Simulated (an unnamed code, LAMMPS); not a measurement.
**How settings change the result for ionic liquid triethylsulfonium Cl- at 400 K (115 atoms)**

One fixed geometry of ionic liquid triethylsulfonium Cl- at 400 K (115 atoms) is solved on a ladder of settings. A setting counts as converged where the r.m.s. difference of forces stays under 1 % of the r.m.s. force.

Calculated with the unnamed code; Kohn-Sham DFT, PBE+D4, PAW (set soft_2), plane waves.

This is a report of a sequence of runs, with most program output left out.

## (1) Set-up

The cell holds 115 atoms: 30 C, 5 S, 75 H and 5 Cl. Its edges and angles: a = 10.614 Å, b = 10.614 Å, c = 10.614 Å, α = 90.0°, β = 90.0°, γ = 90.0°. 5 triethylsulfonium, 5 Cl- placed at random, at 1.07 g/cm³; overlaps pushed apart, then 10 ps at 700 K with Joung-Cheatham ions (J. Phys. Chem. B 112, 9020 (2008)); MMFF94 bonds, angles, torsions, charges and radii (Halgren, J. Comput. Chem. 17, 490 (1996)) in harmonic and 12-6 forms; charges of ions scaled by 0.8. Snapshot after 30 ps at 400 K and fixed volume.

Before any run, some limits are plain. The network of contacts between molecules at the start is that of the classical potential that made the cell, and needn't be the one that DFT or experiment would give. The density was typed from a rule of thumb and may lie off the real one at this temperature. Only the Γ point is sampled in the main run, in a cell whose shortest periodic width is 11 Å.

## (2) How the cell was made

A classical potential supplies the starting structure, since it reaches far longer times than DFT.

This step: classical MD, Joung-Cheatham ions (J. Phys. Chem. B 112, 9020 (2008)); MMFF94 bonds, angles, torsions, charges and radii (Halgren, J. Comput. Chem. 17, 490 (1996)) in harmonic and 12-6 forms; charges of ions scaled by 0.8 (LAMMPS 22 Jul 2025 - Update 4).

Contents of in.lmp:

```
# ionic liquid triethylsulfonium Cl-
units real
atom_style full
boundary p p p
bond_style harmonic
angle_style harmonic
dihedral_style opls
improper_style harmonic
special_bonds lj 0 0 0.5 coul 0 0 0.75
read_data data.lmp
neigh_modify delay 0 every 1 check yes one 4000
comm_modify cutoff 12.0
timestep 0.5
thermo_style custom step time temp pe press density
thermo_modify norm yes
# push overlapping molecules apart
pair_style soft 2.6
pair_coeff * * 0.0
variable a equal ramp(1,60)
fix ad all adapt 1 pair soft a * * v_a
velocity all create 700 533561 mom yes dist gaussian
fix lim all nve/limit 0.03
fix lan all langevin 700 700 50 533562 zero yes
thermo 1000
run 3000 post no
unfix ad
pair_style lj/cut/coul/long 9.0
pair_modify mix arithmetic tail yes
pair_coeff 1 1 0.0678 3.3680   # C
pair_coeff 2 2 0.2681 3.6400   # S
pair_coeff 3 3 0.0216 2.5400   # H
pair_coeff 4 4 0.0128 4.8305   # Cl
kspace_style pppm 1.0e-4
thermo 100
# [... 16 lines left out ...]
compute msd all msd com yes
thermo 7500
fix md all nvt temp 400 400 100
run 30000 post no
print "== T400: mean square displacement over the hold $(c_msd[4]:%.2f) A^2"
unfix md
uncompute msd
write_dump all custom T400.dump id type xs ys zs modify sort id
```

Command:

```sh
$ lmp -in in.lmp -log none -nocite
```

The input also reads data.lmp (atoms, bonds and types; not printed here).

## (3) Plane-wave single point

This run is the reference for what follows, at a cutoff of 420 eV.

Contents of input.yaml:

```yaml
crystal:
  lattice:
    - [10.61446, 0.0, 0.0]
    - [0.0, 10.61446, 0.0]
    - [0.0, 0.0, 10.61446]
  atoms:
    - { symbol: C, position: [0.44482, 0.42683, 0.90034] }
    - { symbol: C, position: [0.30565, 0.45746, 0.87493] }
    - { symbol: S, position: [0.27702, 0.44918, 0.7072] }
    - { symbol: C, position: [0.09653, 0.44823, 0.71569] }
    - { symbol: C, position: [0.02634, 0.54088, 0.8019] }
    - { symbol: C, position: [0.3018, 0.61534, 0.6609] }
    - { symbol: C, position: [0.32968, 0.63017, 0.52272] }
    - { symbol: H, position: [0.46537, 0.40834, 0.0003] }
    - { symbol: H, position: [0.51192, 0.49873, 0.86401] }
    - { symbol: H, position: [0.45614, 0.33699, 0.85758] }
    - { symbol: H, position: [0.28549, 0.54725, 0.91654] }
    - { symbol: H, position: [0.24709, 0.38448, 0.92129] }
    - { symbol: H, position: [0.05307, 0.35272, 0.72841] }
    - { symbol: H, position: [0.05634, 0.47611, 0.61853] }
    - { symbol: H, position: [0.03474, 0.63697, 0.77691] }
    - { symbol: H, position: [0.04244, 0.52858, 0.90324] }
    - { symbol: H, position: [0.92804, 0.52565, 0.79927] }
    - { symbol: H, position: [0.22882, 0.68174, 0.69636] }
    - { symbol: H, position: [0.38371, 0.642, 0.71101] }
    - { symbol: H, position: [0.4062, 0.69852, 0.50104] }
    - { symbol: H, position: [0.24618, 0.65308, 0.4696] }
    - { symbol: H, position: [0.36528, 0.53413, 0.49707] }
    - { symbol: C, position: [0.68826, 0.47132, 0.36884] }
    - { symbol: C, position: [0.62515, 0.58252, 0.32928] }
    - { symbol: S, position: [0.598, 0.57494, 0.15944] }
    - { symbol: C, position: [0.56139, 0.74492, 0.16662] }
    - { symbol: C, position: [0.42649, 0.75856, 0.22027] }
    - { symbol: C, position: [0.75976, 0.60454, 0.09867] }
    - { symbol: C, position: [0.81532, 0.4694, 0.08927] }
    - { symbol: H, position: [0.66442, 0.39012, 0.31152] }
    - { symbol: H, position: [0.79014, 0.4789, 0.35805] }
    - { symbol: H, position: [0.66336, 0.4576, 0.46589] }
    - { symbol: H, position: [0.52459, 0.57326, 0.37585] }
    - { symbol: H, position: [0.67696, 0.67148, 0.35256] }
    - { symbol: H, position: [0.62514, 0.80183, 0.23228] }
    - { symbol: H, position: [0.56254, 0.77707, 0.07484] }
    - { symbol: H, position: [0.38187, 0.84462, 0.18747] }
    - { symbol: H, position: [0.36958, 0.6867, 0.17803] }
    - { symbol: H, position: [0.41196, 0.73584, 0.32352] }
    - { symbol: H, position: [0.76372, 0.65461, 0.00876] }
    - { symbol: H, position: [0.81965, 0.65934, 0.16438] }
    - { symbol: H, position: [0.89758, 0.47, 0.03391] }
    - { symbol: H, position: [0.83152, 0.42144, 0.17559] }
    - { symbol: H, position: [0.73918, 0.41594, 0.0412] }
    - { symbol: C, position: [0.5232, 0.0513, 0.84869] }
    - { symbol: C, position: [0.6044, 0.97639, 0.76406] }
    - { symbol: S, position: [0.69686, 0.86391, 0.87007] }
    - { symbol: C, position: [0.82362, 0.97647, 0.90158] }
    - { symbol: C, position: [0.92249, 0.90619, 0.98415] }
    - { symbol: C, position: [0.76662, 0.77795, 0.73969] }
    - { symbol: C, position: [0.66629, 0.6835, 0.69588] }
    - { symbol: H, position: [0.43804, 0.07392, 0.79694] }
    - { symbol: H, position: [0.50017, 0.99649, 0.92763] }
    - { symbol: H, position: [0.56892, 0.13667, 0.86804] }
    - { symbol: H, position: [0.54708, 0.91575, 0.70096] }
    - { symbol: H, position: [0.67445, 0.03728, 0.70993] }
    - { symbol: H, position: [0.79291, 0.05577, 0.95742] }
    - { symbol: H, position: [0.86679, 0.01998, 0.82386] }
    - { symbol: H, position: [0.00644, 0.95659, 0.99963] }
    - { symbol: H, position: [0.89175, 0.87048, 0.07757] }
    - { symbol: H, position: [0.94666, 0.82668, 0.92389] }
    - { symbol: H, position: [0.79135, 0.84565, 0.66711] }
    - { symbol: H, position: [0.8496, 0.72087, 0.7606] }
    - { symbol: H, position: [0.62734, 0.64541, 0.78308] }
    - { symbol: H, position: [0.70408, 0.60434, 0.64048] }
    - { symbol: H, position: [0.58754, 0.72953, 0.64614] }
    - { symbol: C, position: [0.08537, 0.95392, 0.29578] }
    - { symbol: C, position: [0.12439, 0.97124, 0.42631] }
    - { symbol: S, position: [0.07273, 0.11331, 0.50047] }
    - { symbol: C, position: [0.89297, 0.11404, 0.48271] }
    - { symbol: C, position: [0.84439, 0.18807, 0.3649] }
    - { symbol: C, position: [0.06949, 0.05714, 0.66092] }
    - { symbol: C, position: [0.20449, 0.07782, 0.71529] }
    - { symbol: H, position: [0.11209, 0.03603, 0.2372] }
    - { symbol: H, position: [0.98707, 0.9456, 0.28568] }
    - { symbol: H, position: [0.13112, 0.8709, 0.24906] }
    - { symbol: H, position: [0.22565, 0.97816, 0.44224] }
    - { symbol: H, position: [0.09127, 0.89217, 0.48459] }
    [... 31 atom lines left out ...]
    - { symbol: H, position: [0.19626, 0.58943, 0.25195] }
    - { symbol: Cl, position: [0.95719, 0.67527, 0.48533] }
    - { symbol: Cl, position: [0.24374, 0.80598, 0.95196] }
    - { symbol: Cl, position: [0.02897, 0.21076, 0.01988] }
    - { symbol: Cl, position: [0.52929, 0.95428, 0.43846] }
    - { symbol: Cl, position: [0.73948, 0.33851, 0.77628] }
kpoints:
  mp_grid: { grid: [1, 1, 1] }
hamiltonian:
  xc: pbe
  dispersion: d4
scf:
  occupations: { method: fermi_dirac, width: 0.025 }
output:
  forces: true
  stress: true
  populations: true
  dos:
    method: { smearing: { sigma: 0.08 } }
    de: 0.1
    projected: { site_lists: { C: [C], Cl: [Cl], H: [H], S: [S] } }
  eigenvalues: true
  write_density: true
  write_potential: true
  volumetric_format: npy
  elf: true
```

Command:

```sh
$ dft run input.yaml --threads 4 --pin off --max-ram 8192MiB --backend cpu --events-out ev --progress --plain --runs-dir out
```

Wall time 4.5 s (4 threads of AMD EPYC 9R45, shared host); peak memory 1.3 GiB.

The program notes that the exchange-correlation potential is rough where the density is thin.

Read from the output:

- free energy: -18645.4016 eV
- free energy per atom: -162.1339 eV/atom
- SCF cycles: 9
- pressure: 0.5378 GPa
- r.m.s. force component: 0.9243 eV/Å
- longest force: 4.755 eV/Å
- Fermi energy: 1.574 eV
- gap (highest filled to lowest empty level): 1.562 eV
- spilling of the projection: 0.01316

The r.m.s. force component of 0.92 eV/Å and the pressure of 0.54 GPa set the scale for the differences below.

## (4) Dispersion D3(BJ)+ATM

One dispersion term is swapped for another; the reference holds D4. Such a term doesn't depend on the density, so the levels stay.

This step: Kohn-Sham DFT, PBE+D3(BJ) with three-body term, PAW (set soft_2), plane waves (unnamed code).

input.yaml, the sections that differ from step 3:

```yaml
hamiltonian:
  xc: pbe
  dispersion: d3bjatm
output:
  forces: true
  stress: true
  populations: true
  dos:
    method: { smearing: { sigma: 0.15 } }
    de: 0.1
    projected: { site_lists: { C: [C], Cl: [Cl], H: [H], S: [S] } }
  eigenvalues: true
# crystal, kpoints, scf: as in step 3
```

It took 4.2 s on 4 threads; peak memory 1.3 GiB.

Forces differ from the reference by 2.6 meV/Å r.m.s., 0.29 % of their size; the pressure by -0.050 GPa.

## (5) Functional PBE0+D4

PBE0 mixes in a quarter of exact exchange at all ranges. Besides, the parameters of the dispersion term change with the functional.

This step: Kohn-Sham DFT, PBE0+D4, PAW (set soft_2), plane waves (unnamed code).

Changes to input.yaml since step 4:

```diff
@@ -10,4 +10,4 @@
 hamiltonian:
-  xc: pbe
-  dispersion: d3bjatm
+  xc: pbe0
+  dispersion: d4
 scf:
```

Wall time 39 s (4 threads); peak memory 2.5 GiB; 2.4 min of CPU time.

The program notes that the exchange threshold is loose for the stress and the SCF threshold is loose for the stress.

Forces differ from the reference by 147 meV/Å r.m.s., 16 % of their size; the pressure by -1.7 GPa and the gap by +2.2 eV. It took 39 s and 16 cycles; the reference's time can't be set against it, since the two runs asked for unlike analyses.

## (6) K-mesh 2×2×2

Large cells are often run on few k-points; this run checks whether the reference had enough.

This step: Kohn-Sham DFT, PBE+D4, PAW (set soft_2), plane waves (unnamed code).

input.yaml, the sections that differ from step 5:

```yaml
kpoints:
  mp_grid: { grid: [2, 2, 2] }
hamiltonian:
  xc: pbe
  dispersion: d4
output:
  forces: true
  stress: true
  populations: true
  dos:
    method: { smearing: { sigma: 0.1 } }
    de: 0.1
    projected: { site_lists: { C: [C], Cl: [Cl], H: [H], S: [S] } }
  eigenvalues: true
# crystal, scf: as in step 5
```

The job ended after 23 s (4 threads; peak memory 6 GiB).

Forces differ from the reference by 4.3 meV/Å r.m.s., 0.47 % of their size, within a tolerance of 1 %; the energy by +0.15 meV/atom and the gap by -0.042 eV. It took 23 s and 9 cycles; the reference's time can't be set against it, since the two runs asked for unlike analyses.

## (7) Cutoff 600 eV

A higher cutoff tests whether the basis of the reference is converged. It goes from 420 to 600 eV.

input.yaml, the sections that differ from step 6:

```yaml
kpoints:
  mp_grid: { grid: [1, 1, 1] }
output:
  forces: true
  stress: true
  populations: intrinsic
  dos:
    method: { smearing: { sigma: 0.08 } }
    de: 0.1
    projected: { site_lists: { C: [C], Cl: [Cl], H: [H], S: [S] } }
  eigenvalues: true
basis:
  ecutwfc: "600 eV"
# crystal, hamiltonian, scf: as in step 6
```

It took 6.5 s on 4 threads; peak memory 2 GiB.

Forces differ from the reference by 5.2 meV/Å r.m.s., 0.56 % of their size, within a tolerance of 1 %; the energy by -2.4 meV/atom and the pressure by -0.029 GPa. It took 6.5 s and 9 cycles; the reference's time can't be set against it, since the two runs asked for unlike analyses.

## (8) Functional revPBE+D4

This functional strengthens the gradient correction of exchange, which tends to weaken binding against PBE. Besides, the parameters of the dispersion term change with the functional.

This step: Kohn-Sham DFT, revPBE+D4, PAW (set soft_2), plane waves (unnamed code).

Changes to input.yaml since step 7:

```diff
@@ -10,3 +10,3 @@
 hamiltonian:
-  xc: pbe
+  xc: revpbe
   dispersion: d4
@@ -23,3 +23 @@
   eigenvalues: true
-basis:
-  ecutwfc: "600 eV"
```

It took 4.3 s on 4 threads; peak memory 1.3 GiB.

Forces differ from the reference by 53 meV/Å r.m.s., 5.8 % of their size; the gap by -0.017 eV.

## (9) Spin polarised

Spin is switched on, but no starting moments are typed.

This step: Kohn-Sham DFT, PBE+D4, PAW (set soft_2), plane waves (unnamed code).

Changes to input.yaml since step 8:

```diff
@@ -10,3 +10,3 @@
 hamiltonian:
-  xc: revpbe
+  xc: pbe
   dispersion: d4
@@ -14,2 +14,3 @@
   occupations: { method: fermi_dirac, width: 0.025 }
+  lower_state_search: "off"
 output:
@@ -23 +24,3 @@
   eigenvalues: true
+magnetization:
+  spin_polarized: true
```

The job ended after 6.5 s (4 threads; peak memory 1.8 GiB).

The program notes that spin was on with no starting moments.

Keys that differ from the reference: magnetization.spin_polarized = true and scf.lower_state_search = "off".

Forces differ from the reference by 0.022 meV/Å r.m.s., 0.0024 % of their size. It took 6.5 s and 14 cycles; the reference's time can't be set against it, since the two runs asked for unlike analyses. The run ended on the unpolarised solution; from a start without moments that doesn't show that none is preferred.

Read from the output:

```
free energy                                      : -18645.4016 eV
free energy per atom                             : -162.1339 eV/atom
SCF cycles                                       : 14
pressure                                         : 0.5378 GPa
r.m.s. force component                           : 0.9243 eV/Å
longest force                                    : 4.755 eV/Å
Fermi energy                                     : 1.574 eV
gap (highest filled to lowest empty level) : 1.562 eV
```

Length of the force by element:

```tsv
element	coordination	atoms	mean length of the force (eV/Å)	spread	least	most
C	all	30	1.89	1.05	0.540	4.75
Cl	all	5	0.287	0.104	0.134	0.413
H	all	75	1.03	0.539	0.190	2.36
S	all	5	3.19	0.402	2.61	3.83
```

Intrinsic-atomic-orbital charges by element:

```tsv
element	coordination	atoms	mean charge (e)	spread	least	most
C	all	30	-0.457	0.0689	-0.556	-0.332
Cl	all	5	-0.854	0.0115	-0.872	-0.843
H	all	75	0.194	0.023	0.116	0.242
S	all	5	0.685	0.0277	0.634	0.716
```

States in the cell by windows of 1 eV, zero at the Fermi level; the larger projections on atomic orbitals stand beside the total:

```tsv
from (eV)	to (eV)	total up	total down	C p	H s	Cl p	S p
-10	-9	4.4	4.4	5.2	1.9	0.0	1.4
-9	-8	13.2	13.2	16.0	5.7	0.0	3.5
-8	-7	10.7	10.7	14.2	5.3	0.0	1.1
-7	-6	14.3	14.3	18.2	7.3	0.0	2.0
-6	-5	20.9	20.9	23.4	13.2	0.1	4.3
-5	-4	11.5	11.5	12.0	7.7	0.1	2.8
-4	-2	0.0	0.0	0.0	0.0	0.0	0.0
-2	-1	11.1	11.1	0.3	0.2	21.3	0.1
-1	0	3.9	3.9	0.1	0.0	7.5	0.0
0	1	1.7	1.7	1.1	0.2	0.0	1.2
1	2	6.7	6.7	4.1	1.0	0.1	4.7
2	3	2.4	2.4	1.2	0.9	0.0	1.1
3	4	9.4	9.4	4.6	5.5	0.1	1.2
4	5	13.4	13.4	4.9	9.2	0.2	0.7
```

The curve was stored every 0.10 eV, coarse against its broadening of 0.08 eV, so these counts are rough.

Between -20 and -10 eV lie 80 more states.

The levels nearest the highest filled one (over half full), pooled over k-points and spins:

```tsv
level less the highest filled one (eV)	occupation
-0.177	1
-0.177	1
-0.158	1
-0.158	1
0	1
0	1
1.56	0
1.56	0
1.77	0
1.77	0
1.86	0
1.86	0
```

[end of part 1 of 2]

[Logs are printed without paths, hosts, clocks, repeated set-up lines and the standing remarks that a program may print on its own settings, such as how far it seeks lower states.]

[Hosts, paths, dates, database ids (printed as entryN), source tags and the programs' standing remarks are cut or masked in the printed files.]

[The MMFF94 radii named for the starting cell were scaled by 0.96; in molecules described by MMFF94, hydrogen bound to N, O or S took a small fixed 12-6 site in their place.]
